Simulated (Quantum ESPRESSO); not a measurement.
# Angle-resolved view of the (100) face of bcc Cs (6-atom slab), part 6 of 6

Wanted: the bands by layer, the work function or ionisation potential, and valence spectra of the (100) face of bcc Cs (6-atom slab). Spin–orbit coupling is left out of the bands unless a step names it.

Quantum ESPRESSO 7.5; DFT, PBEsol, plane waves, ultrasoft GBRV pseudopotentials, scalar-relativistic.

So far, work function, upper face (eV): step 5 (planar potential and vacuum level) 2.00.

## Step 7: Bands by layer (continued)

A(k,E), top over k along the path and E. Zero: Fermi level.

Ten even steps from '_' (0.00 eV⁻¹) to '@' (2.91 eV⁻¹), each cell a mean:
```
######%%%%%%%%%%######%%%%%%##************########%%%%%%####
++++++========++**##############********++++++====++++**++++
----==++++======**##%%%%%%%%@@%%%%##**++================----
@@%%##****####%%##++==------==++****####%%%%%%%%##******%%@@
****########**++++++============++++++========++****####****
####******++====----------------------==========++++****####
--------::::::::................::::::::::::::::------------
____................................::::--------::::....____
__________................................__________________
________________..................__________________________
____________________________________________________________
____________________________________________________________
____________________________________________________________
____________________________________________________________
____________________________________________________________
____________________________________________________________
____________________________________________________________
____________________________________________________________
____________________________________________________________
____________________________________________________________
____________________________________________________________
____________________________________________________________
```
Columns: k along the path (Å⁻¹) from 0 to 1.77; rows upwards: E (eV) from -7.7 to 3.7.

A(k,E), middle over k along the path and E. Zero: Fermi level.

Ten even steps from '0' (0.00 eV⁻¹) to '9' (2.74 eV⁻¹), each cell a mean:
```
334689865544444555444445555433
333222356666766544444443333333
111111123579998765543332111111
111122345543234455554443222111
445555543221112222334445665544
877655443322222333322222335678
333322111112222122211112233233
111111110000000001123333332211
000011111111111111111110000000
000000011100000111000000000000
000000000001111000000000000000
000000000000000000000000000000
000000000000000000000000000000
000000000000000000000000000000
000000000000000000000000000000
000000000000000000000000000000
000000000000000000000000000000
000000000000000000000000000000
000000000000000000000000000000
000000000000000000000000000000
000000000000000000000000000000
000000000000000000000000000000
```
Columns: k along the path (Å⁻¹) from 0 to 1.77; rows upwards: E (eV) from -7.7 to 3.7.

Peaks of A(k,E) at the labelled points: for each region the eleven nearest the zero at most, each over 6 % of that point's highest, and the highest may be left out; weight and spread sum the levels within three half widths or 0.3 eV, so near peaks share levels. Peaks of the spectral function, the first 40 of 71 rows:

| point | weight on | E (eV) | A (1/eV) | weight near the peak | rms spread of levels (eV) |
| --- | --- | --- | --- | --- | --- |
| M | total | 0.16 | 5.992 | 4 | 0.159 |
| M | total | 0.48 | 7.238 | 10 | 0.306 |
| M | total | 0.92 | 17.96 | 10 | 0.117 |
| M | total | 1.46 | 8.762 | 8 | 0.237 |
| M | total | 1.76 | 11.28 | 8 | 0.219 |
| M | total | 2.06 | 7.095 | 6 | 0.151 |
| M | total | 2.74 | 6.217 | 4 | 0.208 |
| M | total | 3.22 | 10.74 | 6 | 0.125 |
| M | total | 3.46 | 9.741 | 10 | 0.229 |
| M | top | 0.48 | 1.318 | 1.467 | 0.256 |
| M | top | 0.9 | 2.854 | 1.986 | 0.232 |
| M | top | 1.76 | 4.209 | 2.672 | 0.18 |
| M | top | 2.04 | 2.408 | 2.416 | 0.146 |
| M | top | 2.76 | 1.284 | 1.094 | 0.196 |
| M | top | 3.18 | 2.553 | 1.683 | 0.233 |
| M | middle | 0.14 | 1.244 | 0.571 | 0.103 |
| M | middle | 0.92 | 3.266 | 1.734 | 0.088 |
| M | middle | 1.44 | 1.579 | 1.37 | 0.252 |
| M | middle | 2.74 | 0.836 | 0.351 | 0.147 |
| M | middle | 3.24 | 1.474 | 0.67 | 0.071 |
| Γ | total | -1.58 | 2.803 | 2 | 0.148 |
| Γ | total | -1.32 | 2.955 | 2 | 0.148 |
| Γ | total | -0.84 | 2.767 | 1 | 0 |
| Γ | total | -0.26 | 2.853 | 1 | 0 |
| Γ | total | 0.26 | 3.413 | 2 | 0.168 |
| Γ | total | 0.7 | 5.337 | 4 | 0.197 |
| Γ | total | 1.24 | 6.748 | 4 | 0.147 |
| Γ | total | 1.82 | 4.664 | 3 | 0.227 |
| Γ | total | 2.38 | 20.9 | 14 | 0.161 |
| Γ | total | 2.72 | 15.01 | 16 | 0.243 |
| Γ | total | 3.36 | 14.05 | 9 | 0.165 |
| Γ | top | -1.3 | 0.575 | 0.288 | 0.131 |
| Γ | top | -0.84 | 0.703 | 0.273 | 0 |
| Γ | top | -0.26 | 0.672 | 0.251 | 0 |
| Γ | top | 0.26 | 0.597 | 0.251 | 0.148 |
| Γ | top | 1.24 | 1.92 | 1.144 | 0.135 |
| Γ | top | 1.8 | 0.971 | 0.239 | 0 |
| Γ | top | 2.38 | 3.169 | 2.044 | 0.168 |
| Γ | top | 2.74 | 2.352 | 2.346 | 0.253 |
| Γ | top | 3.36 | 4.118 | 2.403 | 0.129 |

States with weight above 0.08 nearest the zero at M of the zone, within the window kept, -1.6 to 3.7 eV (levels that the program groups as degenerate share a row):

| E (eV) | weight, total | weight, top | weight, middle |
| --- | --- | --- | --- |
| 0.14 | 2.00 | 0.14 | 0.50 |
| 0.46 | 2.00 | 0.41 | 0.07 |
| 0.87 | 2.00 | 0.53 | 0.40 |
| 0.90 | 2.00 | 0.12 | 0.51 |
| 0.91 | 2.00 | 0.27 | 0.09 |
| 0.99 | 2.00 | 0.33 | 0.59 |
| 1.19 | 2.00 | 0.33 | 0.14 |
| 1.46 | 2.00 | 0.26 | 0.55 |
| 1.75 | 2.00 | 0.91 | 0.01 |
| 1.77 | 2.00 | 0.80 | 0.07 |

States with weight above 0.08 nearest the zero at Γ of the zone, within the window kept, -1.6 to 3.7 eV (levels that the program groups as degenerate share a row):

| E (eV) | weight, total | weight, top | weight, middle |
| --- | --- | --- | --- |
| -1.60 | 1.00 | 0.08 | 0.26 |
| -1.31 | 1.00 | 0.21 | 0.02 |
| -0.84 | 1.00 | 0.27 | 0.23 |
| -0.27 | 1.00 | 0.25 | 0.06 |
| 0.25 | 1.00 | 0.18 | 0.14 |
| 0.58 | 1.00 | 0.07 | 0.25 |
| 0.71 | 1.00 | 0.07 | 0.25 |
| 0.91 | 1.00 | 0.20 | 0.02 |
| 1.10 | 1.00 | 0.29 | 0.01 |
| 1.27 | 2.00 | 0.65 | 0.25 |

States with weight above 0.08 nearest the zero at X of the zone, within the window kept, -1.6 to 3.7 eV (levels that the program groups as degenerate share a row):

| E (eV) | weight, total | weight, top | weight, middle |
| --- | --- | --- | --- |
| -0.38 | 2.00 | 0.14 | 0.52 |
| -0.19 | 2.00 | 0.34 | 0.09 |
| 0.03 | 2.00 | 0.49 | 0.39 |
| 0.78 | 2.00 | 0.77 | 0.07 |
| 1.09 | 2.00 | 0.23 | 0.42 |
| 1.39 | 2.00 | 0.28 | 0.41 |
| 1.73 | 2.00 | 0.13 | 0.50 |
| 1.78 | 2.00 | 0.71 | 0.04 |
| 1.93 | 2.00 | 0.36 | 0.11 |
| 1.99 | 2.00 | 0.51 | 0.15 |

## Step 8: Summary of results

| Quantity | Value |
| --- | --- |
| work function | 2.00 eV |
| states held at the top | 0.78 eV at X (38 % on each face); 1.75 eV at M (46 % on each face); 1.77 eV at M (40 % on each face) |

What this shows: The Fermi level of the (100) face of bcc Cs (6-atom slab) lies 2.00 eV below the vacuum. 3 levels of weight over 0.3 between −3.0 and 3.0 eV at the labelled points keep to the outer layers (over 36 % in the top region, under 6 % in the middle), as surface states do (in so thin a slab a quantum-well level with a node in the middle can look the same); of these the nearest to the zero is at 0.78 eV (X), an empty state that only inverse or two-photon photoemission would see. At 21.2 eV the valence spectrum has its highest listed peak within 10.8 eV at 10.7 eV (Cs 5p). At 1486.7 eV the valence spectrum has its highest listed peak within 13 eV at 10.7 eV (Cs 5p). The shell named is the one with most of the intensity, cross sections included, not always the one with most states there. In the main run, from 1486.7 eV towards hard X-rays the Cs 5s share grows by 13 points, as its cross section falls more slowly with photon energy than those of the shells it gains on. Small or evenly spaced maxima in the DOS and spectra can be ripples of the k-mesh or the slab's few quantum-well levels. Spin–orbit coupling is left out, which matters for the heavy atoms here.

Measured cost of this study's runs, whether or not they are used above (PBEsol, Cs, cutoff 544.2 eV), on shared hosts:

| program | run | atoms | k-mesh | hardware | wall time |
| --- | --- | --- | --- | --- | --- |
| Quantum ESPRESSO's pw.x | SCF | 1 | 6×6×6 | 4 MPI ranks of Intel Xeon Platinum 8488C (Sapphire Rapids) | 3.6 s |
| Quantum ESPRESSO's pw.x | relaxation of atoms | 6 | 6×6×1 | 4 MPI ranks of Intel Xeon Platinum 8488C (Sapphire Rapids) | 1.7 min |
| Quantum ESPRESSO's pw.x | SCF | 6 | 6×6×1 | 4 MPI ranks of Intel Xeon Platinum 8488C (Sapphire Rapids) | 2.4 min |
| Quantum ESPRESSO's pp.x and average.x | post-processing | 6 | 6×6×1 | 1 thread of Intel Xeon Platinum 8488C (Sapphire Rapids) | 4.9 s |
| Quantum ESPRESSO's projwfc.x | projections | 6 | 6×6×1 | 4 MPI ranks of Intel Xeon Platinum 8488C (Sapphire Rapids) | 2.8 s |
| Quantum ESPRESSO's pw.x | bands at fixed density | 6 | – | 4 MPI ranks of Intel Xeon Platinum 8488C (Sapphire Rapids) | 12 min |

Each time is that of one step. Some steps read the files of earlier runs, which need not all be listed here.

[Logs are printed without paths, hosts, clocks, repeated set-up lines and the standing remarks that a program may print on its own settings, such as how far it seeks lower states.]

[Hosts, paths, dates, database ids (printed as entryN), source tags and the programs' standing remarks are cut or masked in the printed files.]

[Maps of the electrostatic potential energy from the unnamed code leave out the sawtooth potential of an applied field or a dipole correction, so their vacuum need not be flat; work functions include it.]
